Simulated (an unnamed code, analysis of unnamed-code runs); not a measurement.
**KPF6 (R-3): V_F, q = 0**

Wanted: the geometry of V_F at charge 0 in KPF6 (R-3), and the states that it brings. We take a cell of 144 host atoms with 1 F taken out.

Method: plane-wave PAW DFT, PBEsol; relaxation and single points of a defect supercell, in the unnamed code.

### Step 1. The starting structure

The cell holds 143 atoms: 18 K, 18 P and 107 F. Cell: a = 12.654 Å, b = 12.654 Å, c = 14.152 Å, α = 90.0°, β = 90.0°, γ = 120.0°. It derives from KPF6 (space group R-3). Nearest the centre at fractional (0.341, 0.566, 0.567): P87 at 1.63 Å, F104 at 2.29 Å, F136 at 2.29 Å, F42 at 2.31 Å, F47 at 2.31 Å, K77 at 2.91 Å, K78 at 2.91 Å, F121 at 2.94 Å.

The host's dielectric constants go in as inputs: (1.88, 1.88, 1.92) for the electrons alone, (7.64, 7.64, 5.17) with the ions, from a response run on this crystal (DFPT, PBEsol) at that run's own cell.

The cell's shortest repeat is 12.7 Å.

The run is spin-polarised, with the moment locked to 1 μB.

### Step 2. Relaxation, PBEsol

Each atom starts 0.05 Å or so off its site in a random direction. Forces are taken at the zone centre alone. The electron count is odd, so at least one spin is unpaired; this run locks the moment at 1 μB.

Input file q0_M1.relax_smeared/input.yaml:

```yaml
crystal:
  lattice:
    - [10.95882841, 6.32708253, 0.0]
    - [-10.95882841, 6.32708253, 0.0]
    - [0.0, 0.0, 7.07608707]
  atoms:
    - { symbol: K, position: [0.0, 0.0, 0.5] }
    - { symbol: K, position: [0.0, 0.33333333, 0.83333333] }
    - { symbol: K, position: [0.0, 0.66666667, 0.16666667] }
    - { symbol: K, position: [0.33333333, 0.0, 0.83333333] }
    - { symbol: K, position: [0.33333333, 0.33333333, 0.16666667] }
    - { symbol: K, position: [0.33333333, 0.66666667, 0.5] }
    - { symbol: K, position: [0.66666667, 0.0, 0.16666667] }
    - { symbol: K, position: [0.66666667, 0.33333333, 0.5] }
    - { symbol: K, position: [0.66666667, 0.66666667, 0.83333333] }
    - { symbol: P, position: [0.0, 0.0, 0.0] }
    - { symbol: P, position: [0.0, 0.33333333, 0.33333333] }
    - { symbol: P, position: [0.0, 0.66666667, 0.66666667] }
    - { symbol: P, position: [0.33333333, 0.0, 0.33333333] }
    - { symbol: P, position: [0.33333333, 0.33333333, 0.66666667] }
    - { symbol: P, position: [0.33333333, 0.66666667, 0.0] }
    - { symbol: P, position: [0.66666667, 0.0, 0.66666667] }
    - { symbol: P, position: [0.66666667, 0.33333333, 0.0] }
    - { symbol: P, position: [0.66666667, 0.66666667, 0.33333333] }
    - { symbol: F, position: [0.00738509, 0.23273033, 0.46695521] }
    - { symbol: F, position: [0.00738509, 0.56606366, 0.80028854] }
    - { symbol: F, position: [0.00738509, 0.89939699, 0.13362188] }
    - { symbol: F, position: [0.34071842, 0.23273033, 0.80028854] }
    - { symbol: F, position: [0.34071842, 0.56606366, 0.13362188] }
    - { symbol: F, position: [0.34071842, 0.89939699, 0.46695521] }
    - { symbol: F, position: [0.67405175, 0.23273033, 0.13362188] }
    - { symbol: F, position: [0.67405175, 0.56606366, 0.46695521] }
    - { symbol: F, position: [0.67405175, 0.89939699, 0.80028854] }
    - { symbol: F, position: [0.10060301, 0.10798809, 0.13362188] }
    - { symbol: F, position: [0.10060301, 0.44132143, 0.46695521] }
    - { symbol: F, position: [0.10060301, 0.77465476, 0.80028854] }
    - { symbol: F, position: [0.43393634, 0.10798809, 0.46695521] }
    - { symbol: F, position: [0.43393634, 0.44132143, 0.80028854] }
    - { symbol: F, position: [0.43393634, 0.77465476, 0.13362188] }
    - { symbol: F, position: [0.76726967, 0.10798809, 0.80028854] }
    - { symbol: F, position: [0.76726967, 0.44132143, 0.13362188] }
    - { symbol: F, position: [0.76726967, 0.77465476, 0.46695521] }
    - { symbol: F, position: [0.10798809, 0.00738509, 0.86637812] }
    - { symbol: F, position: [0.10798809, 0.34071842, 0.19971146] }
    - { symbol: F, position: [0.10798809, 0.67405175, 0.53304479] }
    - { symbol: F, position: [0.44132143, 0.00738509, 0.19971146] }
    - { symbol: F, position: [0.44132143, 0.34071842, 0.53304479] }
    - { symbol: F, position: [0.44132143, 0.67405175, 0.86637812] }
    - { symbol: F, position: [0.77465476, 0.00738509, 0.53304479] }
    - { symbol: F, position: [0.77465476, 0.34071842, 0.86637812] }
    - { symbol: F, position: [0.77465476, 0.67405175, 0.19971146] }
    - { symbol: F, position: [0.23273033, 0.22534524, 0.53304479] }
    - { symbol: F, position: [0.23273033, 0.55867857, 0.86637812] }
    - { symbol: F, position: [0.23273033, 0.89201191, 0.19971146] }
    - { symbol: F, position: [0.56606366, 0.22534524, 0.86637812] }
    - { symbol: F, position: [0.56606366, 0.55867857, 0.19971146] }
    - { symbol: F, position: [0.56606366, 0.89201191, 0.53304479] }
    - { symbol: F, position: [0.89939699, 0.22534524, 0.19971146] }
    - { symbol: F, position: [0.89939699, 0.55867857, 0.53304479] }
    - { symbol: F, position: [0.89939699, 0.89201191, 0.86637812] }
    - { symbol: F, position: [0.32594825, 0.10060301, 0.19971146] }
    - { symbol: F, position: [0.32594825, 0.43393634, 0.53304479] }
    - { symbol: F, position: [0.32594825, 0.76726967, 0.86637812] }
    - { symbol: F, position: [0.65928158, 0.10060301, 0.53304479] }
    - { symbol: F, position: [0.65928158, 0.43393634, 0.86637812] }
    - { symbol: F, position: [0.65928158, 0.76726967, 0.19971146] }
    - { symbol: F, position: [0.99261491, 0.10060301, 0.86637812] }
    - { symbol: F, position: [0.99261491, 0.43393634, 0.19971146] }
    - { symbol: F, position: [0.99261491, 0.76726967, 0.53304479] }
    - { symbol: F, position: [0.22534524, 0.32594825, 0.80028854] }
    - { symbol: F, position: [0.22534524, 0.65928158, 0.13362188] }
    - { symbol: F, position: [0.22534524, 0.99261491, 0.46695521] }
    - { symbol: F, position: [0.55867857, 0.32594825, 0.13362188] }
    - { symbol: F, position: [0.55867857, 0.65928158, 0.46695521] }
    - { symbol: F, position: [0.55867857, 0.99261491, 0.80028854] }
    - { symbol: F, position: [0.89201191, 0.32594825, 0.46695521] }
    - { symbol: F, position: [0.89201191, 0.65928158, 0.80028854] }
    - { symbol: F, position: [0.89201191, 0.99261491, 0.13362188] }
  supercell: [1, 1, 2]
  defects: [{ vacancy: 94 }]
basis:
  ecutwfc: 420
  xc_grid: 2
hamiltonian:
  xc: pbesol
kpoints:
  mp_grid: { grid: [1, 1, 1] }
magnetization:
  spin_polarized: true
  initial_magnetization: 1
  spin_locking: { lock_magnetization: hard }
scf:
  occupations: { method: fermi_dirac, width: 0.01 }
  max_iter: 60
output:
  forces: true
  charged_corrections: { epsilon: [1.88, 1.88, 1.92], static_epsilon: [7.64, 7.64, 5.17] }
relax:
  f_tol: 0.01
  max_steps: 80
  random_displacement: { amplitude: 0.05, seed: 7 }
checkpoint:
  write: "../q0_M1.relax_smeared.run"
  compress: false
  write_wavefunctions: true
  write_every: 100000
```

Command:

```bash
> dft run input.yaml --threads 4 --pin off --max-ram 15073MiB --backend cpu --events-out ev --progress --plain --runs-dir out
```

Numbers of over 12 decimals in the logs are rounded to 6 here.

What it wrote:

```text
[... repeated set-up lines and file paths are left out, and long positions are rounded to six places ...]
Engine: dft, aarch64-unknown-linux-gnu
Pseudopotentials: kind: paw
Pseudopotential: K, paw, valence charge 9, recommended cutoff 420 eV (normal), K.paw
Pseudopotential: P, paw, valence charge 5, recommended cutoff 420 eV (normal), P.paw
Pseudopotential: F, paw, valence charge 7, recommended cutoff 420 eV (normal), F.paw
Functional definition: PBEsol
  exchange = pbesol_x
  correlation = pbesol_c
Crystal: 143 atoms, lattice volume = 1962.550 Å³
Basis set: ecut = 420 eV, 38339 PW (Γ), exchange–correlation on 180×180×192 points (8 copies of the dense FFT grid, shifted against one another)
Bands: 644, of which v1, the nominal top of the filled ones, is band 501 counted from 1 (500 counted from 0)
Symmetry: 1 space group operations
k-points: 1
Non-local potential: K, projectors of the file, l = 0: 3, l = 1: 2, l = 2: 2
Non-local potential: P, projectors of the file, l = 0: 2, l = 1: 2, l = 2: 2
Non-local potential: F, projectors of the file, l = 0: 2, l = 1: 2, l = 2: 1
PAW form: soft (Blöchl's): semilocal exchange-correlation on the pseudo side does not see the compensation charge
PAW frozen core: K, regenerated for the run's functional, and the local potential with it (the file was generated under x = pbe(κ = 0.804, μ = 0.219515), c = pbe(β = 0.066725))
PAW frozen core: P, regenerated for the run's functional, and the local potential with it (the file was generated under x = pbe(κ = 0.804, μ = 0.219515), c = pbe(β = 0.066725))
PAW frozen core: F, regenerated for the run's functional, and the local potential with it (the file was generated under x = pbe(κ = 0.804, μ = 0.219515), c = pbe(β = 0.066725))
PAW one-centre angular grid: K, 110 points (default); XC on 64 Gauss nodes
PAW one-centre angular grid: P, 110 points (default); XC on 64 Gauss nodes
PAW one-centre angular grid: F, 110 points (default); XC on 64 Gauss nodes
Initial density: superposition of atomic densities (chi_scale 0.1, normalization cell, long waves kept (reshape's long-wave potential 0.19 eV rms))
Starting moments: Σ|m| = 1 μB on 143 of 143 sites
Initial wavefunctions: pseudopotential atomic-orbital guess
Functional: x = pbesol(κ = 0.804, μ = 0.123457), c = pbesol(β = 0.046)
SCF iter   1: F=—  HF=-126423.032749 eV  |F-HF|=—  |Δ(HF+E_count)|=         —  Δρ=3.57e-2 (↑3.54e-2 ↓3.57e-2)  dr2=1.38e2  dr2_m=2.56e-1  M=1.000 μB ∫|m|=1.066 μB  β_m=0.30  ethr=3.10e-3  ⟨swp⟩=10.0  Hψ=7684  notcnv=0  defer=118
preconditioner: auto → Resta (q_TF=auto, 2.439 Å⁻¹)  ε∞=3.5  [insulator: Δε(μ)=2.706 eV  Ē_g=16.511 eV  σ=0.010 eV  W_gap=1.00  n_scr=466 (ndim 8)  ℏωp=26.0 eV  f_vac=0.078  D(μ)=0.00/eV (n_scr^D=0)  ε∞_Penn≈3.5]
spin=Collinear: Resta preconditioning applied to the charge; magnetization (m = ρ↑ − ρ↓) channel mixes plain (no charge-response kernel on spin).
SCF iter   2: F=—  HF=-126392.014133 eV  |F-HF|=—  |Δ(HF+E_count)|=    3.10e1  Δρ=2.47e-2 (↑2.46e-2 ↓2.47e-2)  dr2=6.97e1  dr2_m=1.57e-1  M=1.000 μB ∫|m|=1.054 μB  β_m=0.64  ethr=3.10e-3  ⟨swp⟩=3.0  Hψ=2501  notcnv=0  defer=278
SCF iter   3: F=—  HF=-126359.728833 eV  |F-HF|=—  |Δ(HF+E_count)|=    3.23e1  Δρ=5.09e-3 (↑5.09e-3 ↓5.08e-3)  dr2=3.08e0  dr2_m=1.36e-3  M=1.000 μB ∫|m|=1.040 μB  β_m=0.82  ethr=3.10e-3  ⟨swp⟩=4.5  Hψ=3528  notcnv=0  defer=276
SCF iter   4: F=—  HF=-126358.706054 eV  |F-HF|=—  |Δ(HF+E_count)|=    1.02e0  Δρ=3.60e-3 (↑3.51e-3 ↓3.60e-3)  dr2=5.57e-1  dr2_m=2.43e-4  M=1.000 μB ∫|m|=1.076 μB  β_m=0.73  ethr=3.08e-4  ⟨swp⟩=4.5  Hψ=2149  notcnv=0  defer=276
SCF iter   5: F=—  HF=-126358.577397 eV  |F-HF|=—  |Δ(HF+E_count)|=   1.29e-1  Δρ=8.61e-4 (↑8.52e-4 ↓8.61e-4)  dr2=4.22e-2  dr2_m=3.81e-5  M=1.000 μB ∫|m|=1.046 μB  β_m=0.78  ethr=5.57e-5  ⟨swp⟩=3.5  Hψ=2324  notcnv=0  defer=276
SCF iter   6: F=—  HF=-126358.594077 eV  |F-HF|=—  |Δ(HF+E_count)|=   1.67e-2  Δρ=2.73e-4 (↑2.73e-4 ↓2.67e-4)  dr2=4.85e-3  dr2_m=1.07e-5  M=1.000 μB ∫|m|=1.037 μB  β_m=0.85  ethr=4.22e-6  ⟨swp⟩=3.5  Hψ=2745  notcnv=0  defer=276
SCF iter   7: F=—  HF=-126358.598702 eV  |F-HF|=—  |Δ(HF+E_count)|=   4.63e-3  Δρ=1.78e-4 (↑1.78e-4 ↓1.77e-4)  dr2=1.52e-3  dr2_m=1.75e-6  M=1.000 μB ∫|m|=1.035 μB  β_m=0.73  ethr=4.85e-7  ⟨swp⟩=2.5  Hψ=2025  notcnv=0  defer=276
SCF iter   8: F=—  HF=-126358.597923 eV  |F-HF|=—  |Δ(HF+E_count)|=   7.79e-4  Δρ=4.16e-5 (↑4.16e-5 ↓4.07e-5)  dr2=9.31e-5  dr2_m=3.28e-7  M=1.000 μB ∫|m|=1.035 μB  β_m=0.83  ethr=1.52e-7  ⟨swp⟩=2.5  Hψ=1955  notcnv=0  defer=276
SCF iter   9: F=—  HF=-126358.598039 eV  |F-HF|=—  |Δ(HF+E_count)|=   1.16e-4  Δρ=1.31e-5 (↑1.31e-5 ↓1.29e-5)  dr2=9.73e-6  dr2_m=2.79e-8  M=1.000 μB ∫|m|=1.034 μB  β_m=0.83  ethr=9.30e-9  ⟨swp⟩=3.0  Hψ=2155  notcnv=0  defer=276
SCF iter  10: F=—  HF=-126358.598045 eV  |F-HF|=—  |Δ(HF+E_count)|=   5.29e-6  Δρ=7.99e-6 (↑7.30e-6 ↓7.99e-6)  dr2=2.93e-6  dr2_m=1.22e-8  M=1.000 μB ∫|m|=1.034 μB  β_m=0.74  ethr=2.50e-10  ⟨swp⟩=5.0  Hψ=3916  notcnv=0
SCF iter  11: F=-126358.598045 eV  HF=-126358.598045 eV  |F-HF|=4.51e-8  |Δ(HF+E_count)|=   4.87e-8  Δρ=1.37e-6 (↑1.18e-6 ↓1.37e-6)  dr2=1.74e-7  dr2_m=1.12e-9  M=1.000 μB ∫|m|=1.034 μB  ethr=2.50e-10  ⟨swp⟩=4.0  Hψ=3343  notcnv=0
SCF 1 converged in 11 iterations: F = -126358.598045 eV  dr2 = 1.74e-7
  greatest PAW one-centre occupation: 0.986 electrons in one spin orbital (limit 2), on the K atom at site 77 (counted from 0), in its partial waves of l = 0
relax step   1: F+E_penalty+E_count = -126358.59804476 eV  Δ(F+E_penalty+E_count) = +0.000e0 eV  max|allowed force component| = 4.481e0 eV/Å  Δτ_max = 0.0000 Å  (11 SCF iters, dr2 threshold 2.50e-6 eV, accepted)
[... the SCF cycles and remarks between the steps are left out from here to the last step ...]
relax step   2: F+E_penalty+E_count = -126360.26706491 eV  Δ(F+E_penalty+E_count) = -1.669e0 eV  max|allowed force component| = 3.087e0 eV/Å  Δτ_max = 0.1943 Å  (7 SCF iters, dr2 threshold 1.00e-4 eV, accepted)
relax step   3: F+E_penalty+E_count = -126361.41079505 eV  Δ(F+E_penalty+E_count) = -1.144e0 eV  max|allowed force component| = 1.062e0 eV/Å  Δτ_max = 0.0983 Å  (7 SCF iters, dr2 threshold 1.00e-4 eV, accepted)
relax step   4: F+E_penalty+E_count = -126361.62213525 eV  Δ(F+E_penalty+E_count) = -2.113e-1 eV  max|allowed force component| = 3.554e-1 eV/Å  Δτ_max = 0.2000 Å  (7 SCF iters, dr2 threshold 1.00e-4 eV, accepted)
relax step   5: F+E_penalty+E_count = -126361.66287302 eV  Δ(F+E_penalty+E_count) = -4.074e-2 eV  max|allowed force component| = 1.210e-1 eV/Å  Δτ_max = 0.1420 Å  (7 SCF iters, dr2 threshold 1.41e-5 eV, accepted)
relax step   6: F+E_penalty+E_count = -126361.68199316 eV  Δ(F+E_penalty+E_count) = -1.912e-2 eV  max|allowed force component| = 2.447e-2 eV/Å  Δτ_max = 0.1447 Å  (8 SCF iters, dr2 threshold 1.64e-6 eV, accepted)
relax step   7: F+E_penalty+E_count = -126361.68366443 eV  Δ(F+E_penalty+E_count) = -1.671e-3 eV  max|allowed force component| = 2.165e-2 eV/Å  Δτ_max = 0.0154 Å  (7 SCF iters, accepted)
relax step   8: F+E_penalty+E_count = -126361.68265150 eV  Δ(F+E_penalty+E_count) = +1.013e-3 eV  max|allowed force component| = 1.386e-1 eV/Å  Δτ_max = 0.0129 Å  (7 SCF iters, rejected (line search))
SCF iter   1: F=—  HF=-126361.685783 eV  |F-HF|=—  |Δ(HF+E_count)|=         —  Δρ=4.48e-4 (↑4.38e-4 ↓4.48e-4)  dr2=4.95e-3  dr2_m=7.97e-5  M=1.000 μB ∫|m|=1.038 μB  β_m=0.30  ethr=3.76e-6  ⟨swp⟩=6.5  Hψ=3545  notcnv=0  defer=274
SCF iter   2: F=—  HF=-126361.685098 eV  |F-HF|=—  |Δ(HF+E_count)|=   6.84e-4  Δρ=3.04e-4 (↑2.98e-4 ↓3.04e-4)  dr2=2.02e-3  dr2_m=4.10e-5  M=1.000 μB ∫|m|=1.038 μB  β_m=0.55  ethr=4.95e-7  ⟨swp⟩=2.0  Hψ=1859  notcnv=0  defer=274
SCF iter   3: F=—  HF=-126361.684777 eV  |F-HF|=—  |Δ(HF+E_count)|=   3.22e-4  Δρ=5.27e-5 (↑5.24e-5 ↓5.27e-5)  dr2=7.95e-5  dr2_m=1.71e-6  M=1.000 μB ∫|m|=1.038 μB  β_m=0.60  ethr=2.02e-7  ⟨swp⟩=2.0  Hψ=2006  notcnv=0  defer=274
SCF iter   4: F=—  HF=-126361.683971 eV  |F-HF|=—  |Δ(HF+E_count)|=   8.06e-4  Δρ=1.48e-5 (↑1.48e-5 ↓1.42e-5)  dr2=1.07e-5  dr2_m=1.21e-7  M=1.000 μB ∫|m|=1.038 μB  β_m=0.64  ethr=7.94e-9  ⟨swp⟩=3.0  Hψ=2083  notcnv=0  defer=274
SCF iter   5: F=—  HF=-126361.683970 eV  |F-HF|=—  |Δ(HF+E_count)|=   3.91e-7  Δρ=4.98e-6 (↑4.91e-6 ↓4.98e-6)  dr2=1.15e-6  dr2_m=1.11e-8  M=1.000 μB ∫|m|=1.038 μB  β_m=0.78  ethr=1.07e-9  ⟨swp⟩=2.5  Hψ=2024  notcnv=0  defer=274
SCF iter   6: F=—  HF=-126361.683971 eV  |F-HF|=—  |Δ(HF+E_count)|=   4.52e-7  Δρ=2.55e-6 (↑2.53e-6 ↓2.55e-6)  dr2=3.20e-7  dr2_m=8.07e-10  M=1.000 μB ∫|m|=1.038 μB  β_m=0.71  ethr=1.15e-10  ⟨swp⟩=3.0  Hψ=2221  notcnv=0  defer=274
SCF iter   7: F=-126361.683971 eV  HF=-126361.683971 eV  |F-HF|=1.72e-9  |Δ(HF+E_count)|=   1.74e-8  Δρ=7.03e-7 (↑7.01e-7 ↓7.03e-7)  dr2=2.67e-8  dr2_m=1.78e-10  M=1.000 μB ∫|m|=1.038 μB  ethr=9.99e-12  ⟨swp⟩=4.0  Hψ=3733  notcnv=0
SCF 9 converged in 7 iterations: F = -126361.683971 eV  dr2 = 2.67e-8
relax step   9: F+E_penalty+E_count = -126361.68397071 eV  Δ(F+E_penalty+E_count) = -3.063e-4 eV  max|allowed force component| = 3.456e-3 eV/Å  Δτ_max = 0.0064 Å  (7 SCF iters, accepted)
NSCF: frozen V_eff on 1 k-points
the band table was solved once a step of the walk had ended and its energy, with any forces and stress, was formed, with the checks that follow a solve (4883 applications of the Hamiltonian). They found nothing against the state; [...]
SCF converged after 7 iterations
Stability checked in part: among states of this total moment the steps that led to this state did not find it unstable. No probe was made; neither looks for a lower state of another moment (fixed_total_moment; see scf.lower_state_search)
Magnetization: 1.0000 μB (501.0000 up, 500.0000 down)
Absolute magnetization: 1.0450 μB (∫|ρ↑−ρ↓|, with the PAW one-centre terms)
Spin contamination: 0.0014 ħ² per cell (⟨S²⟩ above its minimum at these occupations)
Per-site moments (μB) at R_I (Å): [(1.6517888608717032e-6, 1.195213), (0.00028626, 1.170297), (1.9256215691127876e-6, 1.195405), [... 140 left out ...]
Free energy (F): -126361.683971 eV
Harris-Foulkes:  -126361.683971 eV  (|F-HF|=1.72e-9)
Internal energy: -126361.683971 eV  (E = F + TS)
E sigma→0 (E₀):  -126361.683971 eV
Fermi energy:    5.122107 (↑ 6.011478, ↓ 3.215267) eV
--- Per-component energies (eV) ---
  E_band       = -7813.503470
  E_kinetic    = 28171.743416
  E_local      = -85423.519817  (includes V_loc(G=0)·N_el)
  E_nonlocal   = 8636.615645
  E_hartree    = 31735.384942
  E_xc         = -11957.325928
  E_vxc        = -14947.080361  (∫ρ·V_xc dr)
  E_paw        = -44413.718137  (= ΣΔE_a)
  E_vpaw       = -7722.251734  (= ΣTr[D̂ρ^β])
  E_aug_tail   = 0.221149  (compensation charges beyond the density's cutoff)
  E_ewald      = -53118.398264
  E_core_change = 7.313024  (= ΣΔE_core)
  E_smearing   = -0.000000  (= −TS)
  E_closure    = -0.000000  (closes the sum)
  Σ components = -126361.683971   (vs F -126361.683971, Δ=0.00e0)
--- Forces (eV/Å), atoms counted from 1 ---
  atom   1  K      0.00030144     0.00026510     0.00004239
  atom   2  K     -0.00022677     0.00003240     0.00023031
  [... 39 atoms left out ...]
  atom  42  F      0.00143528     0.00030031    -0.00016768
  [... 4 atoms left out ...]
  atom  47  F      0.00018542    -0.00106439    -0.00045848
  [... 29 atoms left out ...]
  atom  77  K     -0.00008357     0.00009673    -0.00060570
  atom  78  K      0.00076841    -0.00013990    -0.00075906
  [... 8 atoms left out ...]
  atom  87  P     -0.00009404    -0.00024195     0.00345650
  [... 16 atoms left out ...]
  atom 104  F     -0.00066689     0.00028952    -0.00076564
  [... 4 atoms left out ...]
  atom 109  F      0.00019987    -0.00006637    -0.00018881
  [... 11 atoms left out ...]
  atom 121  F     -0.00062004     0.00009374     0.00022103
  [... 5 atoms left out ...]
  atom 127  F     -0.00028599     0.00013252     0.00072186
  [... 8 atoms left out ...]
  atom 136  F     -0.00047088     0.00005603    -0.00059980
  [... 7 atoms left out ...]
  max |Σ_I F_I| component: 3.69e-5 eV/Å
--- Band table (eV) ---
  k-point 0 ↑: bands = ["-25.1748", "-25.1079", "-25.1058", "-25.1040", [... 636 left out ...] "13.8002", "13.8120", "13.8162", "13.8252"]
  k-point 0 ↓: bands = ["-25.1741", "-25.1079", "-25.1057", "-25.1040", [... 636 left out ...] "13.8018", "13.8125", "13.8181", "13.8284"]
--- Relaxed structure (9 steps of the walk, 8 accepted, 0 SCFs on fresh bases) ---
  F+E_penalty+E_count = -126361.68397071 eV   max|allowed force component| = 3.456e-3 eV/Å
  atoms:
    - { symbol: K, position: [-0.000337, 0.000143, 0.250276] }
    - { symbol: K, position: [0.004181, 0.337510, 0.416140] }
    [... 39 atoms left out ...]
    - { symbol: F, position: [0.444386, 0.677740, 0.427563] }
    [... 4 atoms left out ...]
    - { symbol: F, position: [0.229588, 0.559754, 0.427493] }
    [... 29 atoms left out ...]
    - { symbol: K, position: [0.332961, 0.321156, 0.584378] }
    - { symbol: K, position: [0.332693, 0.672303, 0.751551] }
    [... 8 atoms left out ...]
    - { symbol: P, position: [0.333789, 0.665398, 0.499596] }
    [... 16 atoms left out ...]
    - { symbol: F, position: [0.437890, 0.768678, 0.573010] }
    [... 4 atoms left out ...]
    - { symbol: F, position: [0.116112, 0.348933, 0.600563] }
    [... 11 atoms left out ...]
    - { symbol: F, position: [0.557278, 0.559776, 0.599193] }
    [... 5 atoms left out ...]
    - { symbol: F, position: [0.326600, 0.432139, 0.763437] }
    [... 8 atoms left out ...]
    - { symbol: F, position: [0.223626, 0.651076, 0.572918] }
    [... 7 atoms left out ...]
```

Elapsed: 12 min, on 4 threads of Arm Neoverse V1, shared host; peak memory 6.7 GiB.

Relaxation path:

```tsv
step	energy less that of the first step (eV)	largest force component (eV/Å)
1	0.0000	4.4814
2	-1.6690	3.0872
3	-2.8127	1.0625
4	-3.0241	0.3554
5	-3.0648	0.1210
6	-3.0839	0.0245
7	-3.0856	0.0216
8	-3.0846	0.1386
9	-3.0859	0.0035
```

Relaxation step 8 was tried and not accepted.

The atoms that moved most (Å, from the sites as typed, ahead of the random displacement):

```tsv
atom	dx	dy	dz	length
K77	0.129	-0.080	0.013	0.152
F104	0.108	-0.014	0.086	0.139
F136	0.070	-0.064	0.085	0.127
F121	-0.109	-0.049	-0.011	0.120
F57	-0.032	0.026	0.112	0.120
F97	-0.048	-0.088	-0.027	0.104
F109	-0.002	0.103	0.009	0.103
F116	-0.008	-0.096	-0.028	0.100
```

The largest force component ends at 0.0035 eV/Å, within the tolerance of 0.01 eV/Å. The energy fell by 3.09 eV, counted from the randomly displaced start.

Neighbours of the ideal centre at the end:

```tsv
atom	distance (Å)
P87	1.613
F104	2.223
F136	2.226
F42	2.397
F47	2.400
F121	2.819
F109	2.837
K78	2.965
```

(Continued in part 2 of 2.)

[Logs are printed without paths, hosts, clocks, repeated set-up lines and the standing remarks that a program may print on its own settings, such as how far it seeks lower states.]

[Hosts, paths, dates, database ids (printed as entryN), source tags and the programs' standing remarks are cut or masked in the printed files.]

[A defect's name tells the site on which it was built; relaxed atoms can leave that site.]

[For some hosts the program warned that the k-mesh of the response run may be too coarse for force constants and the static dielectric constant; such warnings are not shown here.]
